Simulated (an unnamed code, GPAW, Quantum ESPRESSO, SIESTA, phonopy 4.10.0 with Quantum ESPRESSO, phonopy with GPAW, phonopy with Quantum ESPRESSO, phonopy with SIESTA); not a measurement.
# ZnSe (Stilleite): modes at Γ in several programs

Wanted: relaxed cell and Γ modes of ZnSe (Stilleite), from more than one program.

Program: Quantum ESPRESSO 7.5. Level of theory: DFT LDA, plane waves, GBRV ultrasoft pseudopotentials (first level). Results are calculated unless marked as measured.

**1. Starting point**

Symmetry: F-43m, No. 216, cubic system. The conventional cell has a = 5.668 Å, b = 5.668 Å, c = 5.668 Å, α = 90.00°, β = 90.00°, γ = 90.00°. Zn has 4 Se at 2.45 Å nearest. Se has 4 Zn at 2.45 Å nearest. Farther neighbours and most contacts between anions are not listed.

**2. A probe with smearing**

A cheap run with smearing and empty bands tells whether the crystal has a gap, which sets the smearing width and the k meshes later on.

This step: DFT LDA, scalar-relativistic, plane waves, PAW; PAW set soft_1 (unnamed code).

Contents of input.yaml:

```yaml
crystal:
  lattice:
    - [0.0, 2.8338, 2.8338]
    - [2.8338, 0.0, 2.8338]
    - [2.8338, 2.8338, 0.0]
  atoms:
    - { symbol: Zn, position: [0.0, 0.0, 0.0] }
    - { symbol: Se, position: [0.25, 0.25, 0.25] }
kpoints:
  mp_grid: { grid: [6, 6, 6] }
hamiltonian:
  xc: lda
  pseudopotentials: { kind: paw, paw: { folder: soft_1 }, xc_functional: pbe }
scf:
  occupations: { method: gaussian, width: 0.1 }
output:
  forces: true
  stress: true
  eigenvalues: true
```

Command:

```bash
> dft run input.yaml --threads 4 --pin off --max-ram 9216MiB --backend cpu --events-out ev --progress --plain --runs-dir out
```

Numbers of over 12 decimals in the logs are rounded to 6 here.

The log of the run:

```text
Engine: dft, x86_64-unknown-linux-gnu
Pseudopotentials: kind: paw
Pseudopotential: Zn, paw, valence charge 12, recommended cutoff 420 eV (normal), soft_1/Zn.paw
Pseudopotential: Se, paw, valence charge 16, recommended cutoff 420 eV (normal), soft_1/Se.paw
Functional definition: SPW92
  exchange = slater_x
  correlation = pw_c
Crystal: 2 atoms, lattice volume = 45.513 Å³
Basis set: ecut = 420 eV, 893 PW (Γ)
Bands: 18, of which v1, the nominal top of the filled ones, is band 14 counted from 1 (13 counted from 0)
Symmetry: 24 space group operations
Space group: F-43m (ITA 216), of the structure as read, at distance tolerance 3.6e-5 Å
k-points: 16 of 216 (time reversal used)
Non-local potential: Zn, projectors of the file, l = 0: 2, l = 1: 2, l = 2: 3, l = 3: 1
Non-local potential: Se, projectors of the file, l = 0: 2, l = 1: 2, l = 2: 3, l = 3: 1
[...]
E_ewald      = -2720.942845
  E_core_change = 3.774503  (= ΣΔE_core)
  E_smearing   = -0.000000  (= −TS)
  E_closure    = -0.000000  (closes the sum)
  Σ components = -8630.827929   (vs F -8630.827929, Δ=0.00e0)
--- Forces (eV/Å), atoms counted from 1 ---
  atom   1  Zn     0.00000000    -0.00000000     0.00000000
  atom   2  Se    -0.00000000    -0.00000000     0.00000000
  max |Σ_I F_I| component: 1.87e-16 eV/Å
--- Stress (GPa, compression-positive) ---
       -3.378350      -0.000000       0.000000
        0.000000      -3.378350       0.000000
       -0.000000       0.000000      -3.378350
  P = ⅓ Tr σ = -3.3783 GPa (-33.783 kbar)
--- Band table (eV; the first three rows and the last of 16) ---
  k-point 0: bands = [... 10 lower, -0.0824, 6.2204, 6.2204, 6.2204, 7.2467, 11.9309, 11.9309, 11.9309]
  k-point 1: bands = [... 10 lower, -0.0842, 4.2441, 5.9650, 5.9650, 8.5734, 11.9525, 12.3340, 12.3340]
  k-point 2: bands = [... 10 lower, -0.0762, 2.0888, 5.5343, 5.5343, 8.7068, 12.6086, 12.6086, 13.5928]
  k-point 15: bands = [... 10 lower, 0.1891, 1.4451, 3.5624, 3.6354, 10.5360, 10.9037, 14.3338, 14.6703]
[key lines of the parts left out:]
SCF converged after 8 iterations
Free energy (F): -8630.827929 eV
Fermi energy:    6.738808 eV
```

Run time: 1.8 s. Hardware: 4 threads of Intel Xeon at 2.50GHz (Skylake/Cascade Lake), shared host; peak memory 0.33 GiB; 3.6 s of CPU time.

Worked out from the results:

```
pressure          : -3.378 GPa
gap on the k-mesh : 1.026 eV
volume per atom   : 22.76 Å³
```

A gap of 1.0 eV opens on this mesh, so the crystal is taken as an insulator; the start stands at -3.4 GPa.

**3. Relaxing the cell, Quantum ESPRESSO LDA**

A level has its own equilibrium cell, which is sought here; levels that aren't relaxed below take the first one's cell. Plane waves with GBRV ultrasoft potentials: the basis doesn't move with the atoms and converges with the cutoff.

This step: DFT LDA, plane waves, GBRV ultrasoft pseudopotentials (Quantum ESPRESSO 7.5).

Contents of relax.py:

```python
import os
import numpy as np
from ase.io import read, write
from ase.calculators.espresso import Espresso, EspressoProfile
from ase.constraints import FixSymmetry
from ase.optimize import BFGS
from ase.filters import FrechetCellFilter

def calculator(label):
    return Espresso(profile=EspressoProfile(command='mpirun -n 4 pw.x -nk 4', pseudo_dir=os.path.abspath('pseudo')), directory=label,
                    pseudopotentials={'Zn': 'Zn.upf', 'Se': 'Se.upf'}, kpts=(8, 8, 8),
                    input_data=dict(ecutwfc=61.0, ecutrho=366.0, occupations='smearing', smearing='gaussian', degauss=0.002, conv_thr=1e-10,
                                    mixing_beta=0.7, electron_maxstep=200, tprnfor=True, tstress=True))

atoms = read('POSCAR')
atoms.set_constraint(FixSymmetry(atoms, symprec=1e-3))
atoms.calc = calculator('relax')
opt = BFGS(FrechetCellFilter(atoms), trajectory='relax.traj')
if not opt.run(fmax=0.002, steps=80):
    raise RuntimeError('relaxation not converged')
print('cell', atoms.cell.cellpar().round(4), 'volume per atom', round(atoms.get_volume() / len(atoms), 4))
```

Contents of POSCAR:

```
Zn Se
 1.0000000000000000
     0.0000000000000000    2.8338000000000001    2.8338000000000001
     2.8338000000000001    0.0000000000000000    2.8338000000000001
     2.8338000000000001    2.8338000000000001    0.0000000000000000
 Zn  Se 
   1   1
Direct
  0.0000000000000000  0.0000000000000000 -0.0000000000000000
  0.2500000000000000  0.2500000000000000  0.2500000000000000
```

Command:

```bash
> python relax.py
```

The log of the run:

```text
[clock times left out]
Step          Energy          fmax
BFGS:    0    -6864.427134        0.466817
BFGS:    1    -6864.435473        0.380750
BFGS:    2    -6864.451029        0.026678
BFGS:    3    -6864.451139        0.001508
cell [ 3.9396  3.9396  3.9396 60.     60.     60.    ] volume per atom 21.6174
```

Relaxation path:

| step | energy less that of the first step (eV) | volume (Å³) |
| --- | --- | --- |
| 1 | 0.0000 | 45.51 |
| 2 | -0.0083 | 45.06 |
| 3 | -0.0239 | 43.11 |
| 4 | -0.0240 | 43.23 |

| conventional cell, symmetrised | before | after | change |
| --- | --- | --- | --- |
| a (Å) | 5.668 | 5.571 | -1.7 % |
| b (Å) | 5.668 | 5.571 | -1.7 % |
| c (Å) | 5.668 | 5.571 | -1.7 % |
| volume (Å³/atom) | 22.76 | 21.62 | -5.0 % |

Final coordinates:

```
Zn Se
1.0
     0.00000    2.78570    2.78570
     2.78570    0.00000    2.78570
     2.78570    2.78570    0.00000
Zn Se
1 1
Cartesian
  0.0000 0.0000 0.0000
  1.3928 1.3928 1.3928
```

Worked out from the results:

```yaml
volume_per_atom: 21.62 Å³
```

The cutoff is raised for this step, since the stress converges more slowly than the forces and a low one would shrink the cell.

**4. Displaced cells, Quantum ESPRESSO LDA (own cell)**

At the zone centre all cells move alike, so single atoms of the unit cell are moved, by 0.02 Å along the few directions that symmetry leaves unlike.

Contents of forces.py:

```python
import os
import numpy as np
from ase.io import read, write
from ase.calculators.espresso import Espresso, EspressoProfile
from glob import glob

def calculator(label):
    return Espresso(profile=EspressoProfile(command='mpirun -n 4 pw.x -nk 4', pseudo_dir=os.path.abspath('pseudo')), directory=label,
                    pseudopotentials={'Zn': 'Zn.upf', 'Se': 'Se.upf'}, kpts=(8, 8, 8),
                    input_data=dict(ecutwfc=45.0, ecutrho=270.0, occupations='smearing', smearing='gaussian', degauss=0.002, conv_thr=1e-10,
                                    mixing_beta=0.7, electron_maxstep=200, tprnfor=True, tstress=False))

forces = []
for name in sorted(glob('POSCAR-*')):
    atoms = read(name, format='vasp')
    atoms.calc = calculator(name.replace('POSCAR', 'disp'))
    forces.append(atoms.get_forces())
    print(name, 'energy', round(atoms.get_potential_energy(), 6), 'eV  largest force', round(float(abs(forces[-1]).max()), 5), 'eV/A', flush=True)
np.save('forces.npy', np.array(forces))
```

Contents of POSCAR:

```
Zn Se
 1.0000000000000000
     0.0000000000000000    2.7856995999999996    2.7856995999999992
     2.7856995999999996    0.0000000000000000    2.7856995999999992
     2.7856995999999996    2.7856995999999996    0.0000000000000000
 Zn  Se 
   1   1
Direct
  0.0000000000000000  0.0000000000000000 -0.0000000000000000
  0.2500000000000000  0.2500000000000000  0.2500000000000000
```

Contents of displace.py:

```python
import phonopy
from phonopy.interface.calculator import read_crystal_structure, write_supercells_with_displacements

cell, info = read_crystal_structure('POSCAR', interface_mode='vasp')
ph = phonopy.Phonopy(cell, supercell_matrix=[1, 1, 1], primitive_matrix='P')
ph.generate_displacements(distance=0.02)
write_supercells_with_displacements('vasp', ph.supercell, ph.supercells_with_displacements)
ph.save('phonopy_disp.yaml')
print(len(ph.supercells_with_displacements), 'displaced supercells of', len(ph.supercell), 'atoms')
```

Command:

```bash
> python displace.py
> python forces.py
```

The log of the run:

```text
POSCAR-001 energy -6864.427313 eV  largest force 0.08856 eV/A
POSCAR-002 energy -6864.427289 eV  largest force 0.08857 eV/A
```

The largest force component is 0.089 eV/Å. The forces are taken at 45 Ry, well under the cutoff of the relaxation, so they carry a larger basis error.

**5. From forces to phonons, Quantum ESPRESSO LDA (own cell)**

Forces over shifts give the constants, symmetry fills in the rest, and the drift of the forces is removed so that the acoustic modes vanish at Γ.

Contents of phonons.py:

```python
import numpy as np
import phonopy

ph = phonopy.load('phonopy_disp.yaml', produce_fc=False, is_nac=False)
f = np.load('forces.npy')
ph.forces = f - f.mean(axis=1, keepdims=True)
ph.produce_force_constants()
ph.symmetrize_force_constants()
ph.run_qpoints([[0, 0, 0]])
print('THz', np.round(ph.qpoints.frequencies[0], 3))
ph.set_irreps([0, 0, 0], degeneracy_tolerance=0.05)
ph.show_irreps()
```

Command:

```bash
> python phonons.py
```

The log of the run:

```text
THz [-0.    -0.     0.     6.542  6.542  6.542]

-------------------------------
  Irreducible representations
-------------------------------
q-point: [0. 0. 0.]
Point group: -43m
Point group at q-point: -43m

Original rotation matrices:

     1         2         3         4         5         6
 --------  --------  --------  --------  --------  --------
  1  0  0   0  1  0   0  0  1  -1 -1 -1  -1 -1 -1   1  0  0
  0  1  0   0  0  1  -1 -1 -1   1  0  0   0  0  1  -1 -1 -1
  0  0  1  -1 -1 -1   1  0  0   0  1  0   0  1  0   0  0  1

     7         8         9        10        11        12
 --------  --------  --------  --------  --------  --------
  0  1  0   0  0  1  -1 -1 -1   1  0  0   0  1  0   0  0  1
  1  0  0   0  1  0   1  0  0   0  1  0   0  0  1  -1 -1 -1
 -1 -1 -1   1  0  0   0  0  1  -1 -1 -1   1  0  0   0  1  0

    13        14        15        16        17        18
 --------  --------  --------  --------  --------  --------
  1  0  0   0  1  0   0  0  1  -1 -1 -1   0  1  0   0  0  1
 -1 -1 -1   1  0  0   0  1  0   0  0  1  -1 -1 -1   1  0  0
  0  1  0   0  0  1  -1 -1 -1   1  0  0   0  0  1  -1 -1 -1

    19        20        21        22        23        24
 --------  --------  --------  --------  --------  --------
 -1 -1 -1   1  0  0   0  0  1  -1 -1 -1   1  0  0   0  1  0
  0  1  0   0  0  1   1  0  0   0  1  0   0  0  1  -1 -1 -1
  1  0  0   0  1  0   0  1  0   0  0  1  -1 -1 -1   1  0  0

Transformation matrix:

 0.000  0.500  0.500
-0.500 -0.500  0.000
 0.500  0.000  0.500

Rotation matrices after transformation matrix:

     E        S4        C2        S4        C2        sgd
 --------  --------  --------  --------  --------  --------
  1  0  0   0  1  0  -1  0  0   0 -1  0   1  0  0   0  1  0
  0  1  0  -1  0  0   0 -1  0   1  0  0   0 -1  0   1  0  0
  0  0  1   0  0 -1   0  0  1   0  0 -1   0  0 -1   0  0  1

    C2        sgd       C3        sgd       C3        S4
 --------  --------  --------  --------  --------  --------
 -1  0  0   0 -1  0   0  0  1   0  0 -1   0  0  1   0  0 -1
  0  1  0  -1  0  0   1  0  0   0  1  0  -1  0  0   0 -1  0
  0  0 -1   0  0  1   0  1  0  -1  0  0   0 -1  0   1  0  0

    C3        sgd       C3        S4        C3        S4
 --------  --------  --------  --------  --------  --------
  0  0 -1   0  0  1   0  0 -1   0  0  1   0  1  0  -1  0  0
  1  0  0   0  1  0  -1  0  0   0 -1  0   0  0  1   0  0 -1
  0 -1  0   1  0  0   0  1  0  -1  0  0   1  0  0   0  1  0

    C3        sgd       C3        sgd       C3        S4
 --------  --------  --------  --------  --------  --------
  0 -1  0   1  0  0   0 -1  0   1  0  0   0  1  0  -1  0  0
  0  0  1   0  0 -1   0  0 -1   0  0  1   0  0 -1   0  0  1
 -1  0  0   0 -1  0   1  0  0   0  1  0  -1  0  0   0 -1  0

Character table:

  1 (  -0.000): T2
    ( 3,   0.0) ( 1, 180.0) ( 1, 180.0) ( 1, 180.0) ( 1, 180.0) ( 1,   0.0)
    ( 1, 180.0) ( 1,   0.0) ( 0,   0.0) ( 1,   0.0) ( 0,   0.0) ( 1, 180.0)
    ( 0,   0.0) ( 1,   0.0) ( 0,   0.0) ( 1, 180.0) ( 0,   0.0) ( 1, 180.0)
    ( 0,   0.0) ( 1,   0.0) ( 0,   0.0) ( 1,   0.0) ( 0,   0.0) ( 1, 180.0)

  4 (   6.542): T2
    ( 3,   0.0) ( 1, 180.0) ( 1, 180.0) ( 1, 180.0) ( 1, 180.0) ( 1,   0.0)
    ( 1, 180.0) ( 1,   0.0) ( 0,   0.0) ( 1,   0.0) ( 0,   0.0) ( 1, 180.0)
    ( 0,   0.0) ( 1,   0.0) ( 0,   0.0) ( 1, 180.0) ( 0,   0.0) ( 1, 180.0)
    ( 0,   0.0) ( 1,   0.0) ( 0,   0.0) ( 1,   0.0) ( 0,   0.0) ( 1, 180.0)
```

Worked out from the results:

* highest optical zone-centre mode (no LO-TO term): 218.2 cm⁻¹
* lowest optical zone-centre mode: 218.2 cm⁻¹

No LO-TO term; unit eigenvectors of the mass-weighted matrix. The modes at Γ (shares of kinetic energy by element, %):

| mode | frequency (cm⁻¹) | symmetry | Zn % | Se % |
| --- | --- | --- | --- | --- |
| 1 | 0.0 | T2 | 45 | 55 |
| 2 | 0.0 | T2 | 45 | 55 |
| 3 | 0.0 | T2 | 45 | 55 |
| 4 | 218.2 | T2 | 55 | 45 |
| 5 | 218.2 | T2 | 55 | 45 |
| 6 | 218.2 | T2 | 55 | 45 |

Displacements in mode 6 (218.2 cm⁻¹), the largest set to 1:
```
Zn1  0.00  1.00  0.00
Se2  0.00 -0.83  0.00
```

The lowest optical mode at Γ lies at 218 cm⁻¹.

**6. The level's own cell, GPAW LDA**

A level has its own equilibrium cell, which is sought here; levels that aren't relaxed below take the first one's cell. Plane waves don't move with the atoms and converge with the cutoff; the PAW setups add fixed atomic parts.

This step: DFT LDA, scalar-relativistic, plane waves, GPAW PAW setups (GPAW 26.7.0).

Contents of relax.py:

```python
import os
import numpy as np
from ase.io import read, write
from gpaw import GPAW, PW, FermiDirac
from ase.constraints import FixSymmetry
from ase.optimize import BFGS
from ase.filters import FrechetCellFilter

def calculator(label):
    return GPAW(mode=PW(650), xc='LDA', kpts={'size': (8, 8, 8), 'gamma': True}, occupations=FermiDirac(0.01),
                convergence={'forces': 1e-4, 'density': 1e-7}, maxiter=200, txt=label + '.txt')

atoms = read('POSCAR')
atoms.set_constraint(FixSymmetry(atoms, symprec=1e-3))
atoms.calc = calculator('relax')
opt = BFGS(FrechetCellFilter(atoms), trajectory='relax.traj')
if not opt.run(fmax=0.002, steps=80):
    raise RuntimeError('relaxation not converged')
print('cell', atoms.cell.cellpar().round(4), 'volume per atom', round(atoms.get_volume() / len(atoms), 4))
```

POSCAR is that of step 4.

Command:

```bash
> mpirun -n 4 gpaw python relax.py
```

The log of the run:

```text
[clock times left out]
Step          Energy          fmax
BFGS:    0       -7.475025        0.054842
BFGS:    1       -7.475138        0.043624
BFGS:    2       -7.475332        0.000367
cell [ 3.932  3.932  3.932 60.    60.    60.   ] volume per atom 21.4935
cell [ 3.932  3.932  3.932 60.    60.    60.   ] volume per atom 21.4935
cell [ 3.932  3.932  3.932 60.    60.    60.   ] volume per atom 21.4935
cell [ 3.932  3.932  3.932 60.    60.    60.   ] volume per atom 21.4935
```

Step by step:

| step | energy less that of the first step (eV) | volume (Å³) |
| --- | --- | --- |
| 1 | 0.0000 | 43.23 |
| 2 | -0.0001 | 43.18 |
| 3 | -0.0003 | 42.99 |

| conventional cell, symmetrised | before | after | change |
| --- | --- | --- | --- |
| a (Å) | 5.571 | 5.561 | -0.2 % |
| b (Å) | 5.571 | 5.561 | -0.2 % |
| c (Å) | 5.571 | 5.561 | -0.2 % |
| volume (Å³/atom) | 21.62 | 21.49 | -0.6 % |

Final coordinates:

```xyz
2
Lattice="0.0000 2.7804 2.7804 2.7804 0.0000 2.7804 2.7804 2.7804 0.0000" Properties=species:S:1:pos:R:3 pbc="T T T"
Zn    0.0000    0.0000    0.0000
Se    1.3902    1.3902    1.3902
```

Worked out from the results:

```
volume per atom : 21.49 Å³
```

Its volume is 0.6 % below that of the first level. The cutoff is raised for this step, since the stress converges more slowly than the forces and a low one would shrink the cell.

**7. Displaced cells, GPAW LDA (own cell)**

Contents of forces.py:

```python
import os
import numpy as np
from ase.io import read, write
from gpaw import GPAW, PW, FermiDirac
from glob import glob
from ase.parallel import parprint, world

def calculator(label):
    return GPAW(mode=PW(600), xc='LDA', kpts={'size': (8, 8, 8), 'gamma': True}, occupations=FermiDirac(0.01),
                convergence={'forces': 1e-4, 'density': 1e-7}, maxiter=200, txt=label + '.txt')

forces = []
for name in sorted(glob('POSCAR-*')):
    atoms = read(name, format='vasp')
    atoms.calc = calculator(name.replace('POSCAR', 'disp'))
    forces.append(atoms.get_forces())
    parprint(name, 'energy', round(atoms.get_potential_energy(), 6), 'eV  largest force', round(float(abs(forces[-1]).max()), 5), 'eV/A', flush=True)
if world.rank == 0:
    np.save('forces.npy', np.array(forces))
```

Contents of POSCAR:

```
Zn Se
 1.0000000000000000
     0.0000000000000000    2.7803699999999987    2.7803700000000009
     2.7803700000000000    0.0000000000000000    2.7803700000000000
     2.7803700000000000    2.7803699999999982    0.0000000000000000
 Zn  Se 
   1   1
Direct
  0.0000000000000000  0.0000000000000000  0.0000000000000000
  0.2500000000000001  0.2499999999999999  0.2500000000000001
```

displace.py is that of step 4.

Command:

```bash
> python displace.py
> mpirun -n 4 gpaw python forces.py
```

The log of the run:

```text
POSCAR-001 energy -7.473772 eV  largest force 0.08894 eV/A
POSCAR-002 energy -7.473772 eV  largest force 0.08894 eV/A
```

Numbers from this step:

```
net force left over, by displaced cell : 0, 0 eV/Å
```

The largest force component is 0.089 eV/Å.

(Continued in part 2 of 2.)

[Host names and launcher messages were left out of these logs when they were recorded.]

[Logs are printed without paths, hosts, clocks, repeated set-up lines and the standing remarks that a program may print on its own settings, such as how far it seeks lower states.]

[Hosts, paths, dates, database ids (printed as entryN), source tags and the programs' standing remarks are cut or masked in the printed files.]
